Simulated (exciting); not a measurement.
# Cl L₂,₃-edge absorption of NaClO4, all-electron BSE, part 3 of 3

Wanted: the near-edge spectrum and the bound core excitons at the Cl L₂,₃ edge of NaClO4.

exciting sodium; X-ray absorption, core-level Bethe-Salpeter equation, exchange and statically screened direct term, Tamm-Dancoff, all-electron LAPW+lo LDA.

So far. Step 6 (Exchange alone): Maxima (height): 2.1 eV (0.57), 3.7 eV (0.39), 10.7 eV (0.62), 12.2 eV (0.53) and 15.2 eV (0.31). The spectrum differs from the independent-particle run by 5 % r.m.s. The highest maximum lies at 10.7 eV (0.62), against 10.6 eV (0.65). Step 7 (Local-field cutoff): Wall time by task: xsgeneigvec 25 s, screen 3.3 min, scrcoulint 2.3 min, exccoulint 6.3 min, bse 3.7 min.

## Step 8: Coarser mesh

Changed against the first singlet run: k mesh from 3×3×4 to 2×2×3.

Contents of input.xml:

```
<input>
  <title>NaClO4</title>
  <structure speciespath="." autormt="false" epslat="1.0e-5">
    <crystal>
      <basevect>-4.6538366863 4.6538366863 5.9583472879</basevect>
      <basevect>4.6538366863 -4.6538366863 5.9583472879</basevect>
      <basevect>4.6538366863 4.6538366863 -5.9583472879</basevect>
    </crystal>
    <species speciesfile="Cl.xml" rmt="1.324">
      <atom coord="0.0000000000 0.0000000000 0.0000000000"/>
    </species>
    <species speciesfile="Na.xml" rmt="1.920">
      <atom coord="0.5000000000 0.5000000000 0.0000000000"/>
    </species>
    <species speciesfile="O.xml" rmt="1.324">
      <atom coord="0.6978541800 0.6978541800 0.6633573700"/>
      <atom coord="0.3021458200 0.9655031900 0.0000000000"/>
      <atom coord="0.9655031900 0.3021458200 0.0000000000"/>
      <atom coord="0.0344968100 0.0344968100 0.3366426300"/>
    </species>
  </structure>
  <groundstate do="skip" xctype="LDA_PW" ngridk="4 4 4" rgkmax="7" gmaxvr="14" nempty="8" swidth="0.001" maxscl="100" epsengy="1e-5"/>
  <xs xstype="BSE" ngridk="2 2 3" ngridq="2 2 3" vkloff="0.097 0.273 0.493" rgkmax="7" nempty="31" gqmax="3" lmaxapwwf="5" lmaxemat="3" broad="0.01654" tevout="true">
    <energywindow intv="6.761 8.441" points="456"/>
    <screening screentype="full" nempty="54"/>
    <BSE xas="true" xasspecies="1" xasatom="1" xasedge="L23" bsetype="singlet" nstlxas="1 27"/>
    <qpointset>
      <qpoint>0 0 0</qpoint>
    </qpointset>
    <plan>
      <doonly task="xsgeneigvec"/>
      <doonly task="writepmatxs"/>
      <doonly task="scrgeneigvec"/>
      <doonly task="scrwritepmat"/>
      <doonly task="screen"/>
      <doonly task="scrcoulint"/>
    </plan>
  </xs>
</input>
```

Contents of input.xml for the exchange start (cutoff and plan only):

```
  gqmax="2.5"
  <plan>
    <doonly task="exccoulint"/>
  </plan>
```

Contents of input.xml for the last start (plan only):

```
  <plan>
    <doonly task="bse"/>
  </plan>
```

Command:

```console
> OMP_NUM_THREADS=1 mpirun -n 4 exciting
> OMP_NUM_THREADS=1 mpirun -n 4 exciting
> OMP_NUM_THREADS=4 exciting
```

Numbers of over 12 decimals in the logs are rounded to 6 here.

The log of the run:

```text
| EXCITING SODIUM started for task xsgeneigvec ( 301)                          =
One-shot GS runs for BSE calculations
One-shot GS runs for k+qmt/2 grids
Info(xsgeneigvec): Generating eigenvectors for Q-point      1
Info(xsgeneigvec): Generation of eigenvectors finished
| EXCITING SODIUM started for task writepmatxs ( 320)                          =
Info(writepmatxs): Momentum matrix elements finished
| EXCITING SODIUM started for task scrgeneigvec ( 401)                         =
One-shot GS runs for BSE calculations
One-shot GS runs for k+qmt/2 grids
[...]
Info(setup_bse_block): Setting up RR part of hamiltonian
Info(setup_bse_block): Singlet spin state
Info(bse): Diagonalizing RR Hamiltonian (TDA)
Info(bse): Invoking Lapack routine ZHEEVR
      1944 eigen solutions found in the interval:
         i1=       1 i2=    1944
Info(bse): Writing excition energies and oscillator strengths to text file.
Info(makespectrum_dist): Making spectrum using formula for coupling with time reversed AR basis.
Info(makespectrum_dist): Using formalism for vanishing momentum transfer.
Info(writederived): Writing quantities derived from the macroscopic dielectric function.
Info(bselauncher): Spectrum finished for iqmt=  1
Info(bselauncher): All done for BSE type singlet
```

Run time: 7.3 min. Hardware: 4 MPI ranks of Intel Xeon at 2.70GHz, shared host.

These settings are cheaper. Against the singlet run the r.m.s. difference is 8 %. The first bright state moves from -4.36 to -4.29 eV. The lowest bare transition of this run lies at 0.36 eV, against 0.20. A coarse mesh samples few band energies, and it inflates the long-range part of the attraction.

```csv
E (eV),first run,this run
-7.0,0.03,0.03
-6.0,0.06,0.06
-5.0,0.25,0.22
-4.0,0.59,0.67
-3.0,0.29,0.27
-2.0,0.18,0.21
-1.0,0.07,0.07
0.0,0.06,0.06
1.0,0.08,0.08
2.0,0.16,0.15
3.0,0.28,0.25
4.0,0.79,0.73
5.0,0.62,0.68
6.0,0.62,0.61
7.0,0.31,0.32
8.0,0.18,0.19
9.0,0.15,0.14
10.0,0.14,0.15
11.0,0.17,0.16
12.0,0.21,0.21
13.0,0.24,0.22
14.0,0.27,0.29
15.0,0.27,0.28
16.0,0.22,0.25
```

## Step 9: From independent particles to the full kernel

```csv
level,curve passes 0.15 (eV),highest maximum (eV),its height
IP,0.9,10.6,0.65
RPA,1.0,10.7,0.62
singlet,-5.3,4.3,1.00
```

```csv
E (eV),IP,RPA,singlet
-7.0,0.00,0.00,0.03
-6.0,0.01,0.01,0.06
-5.0,0.01,0.01,0.25
-4.0,0.01,0.01,0.59
-3.0,0.01,0.01,0.29
-2.0,0.02,0.01,0.18
-1.0,0.03,0.02,0.07
0.0,0.05,0.05,0.06
1.0,0.17,0.15,0.08
2.0,0.60,0.56,0.16
3.0,0.30,0.29,0.28
4.0,0.33,0.33,0.79
5.0,0.14,0.14,0.62
6.0,0.10,0.10,0.62
7.0,0.11,0.10,0.31
8.0,0.13,0.12,0.18
9.0,0.22,0.20,0.15
10.0,0.49,0.44,0.14
11.0,0.52,0.52,0.17
12.0,0.52,0.52,0.21
13.0,0.36,0.37,0.24
14.0,0.32,0.33,0.27
15.0,0.29,0.30,0.27
16.0,0.26,0.26,0.22
```

## Step 10: Results

```json
{
 "absorber and edge": "Cl L₂,₃, atom 1",
 "surroundings": "4 O at 1.44 Å (tetrahedral, site symmetry -42m)",
 "first bright state": "-4.36 eV from the Kohn–Sham onset, on this mesh",
 "highest maximum": "4.3 eV",
 "cost of the BSE run": "32 min on 4 MPI ranks of Intel Xeon at 2.70GHz, shared host; the last task ran on as many threads"
}
```

**Reading.** Is a core exciton bound? Yes on this mesh: the first bright state (over 5 % of the brightest) lies at -4.36 eV from the Kohn–Sham onset and at -4.56 eV from the lowest bare transition of its own mesh; weaker or dark states reach down to -4.41 eV. Exchange alone changes the independent-particle spectrum by 5 % r.m.s. Binding energies aren't converged on 36 k points, and fine structure above the first lines is partly noise of the mesh. Exchange and the short-range direct term aren't converged in the kernel cutoff. The zero comes from the unshifted 4×4×4 ground-state mesh; it is exact only where the band minimum lies on that mesh. The conduction states carry no spin here, so the exchange coupling to the spinor core hole is only partly held. The Kohn–Sham onset, 196 eV, is no photon energy: the scale needs a rigid shift. No quasiparticle correction widens the gap or stretches the bands. Vibrations and energy-dependent lifetimes are left out. The structure is a Materials Project entry, computed there, and may be a hypothetical form.

[Banner, clock and machine lines of the logs are left out without a mark of their own.]

[Logs are printed without paths, hosts, clocks, repeated set-up lines and the standing remarks that a program may print on its own settings, such as how far it seeks lower states.]

[Hosts, paths, dates, database ids (printed as entryN), source tags and the programs' standing remarks are cut or masked in the printed files.]
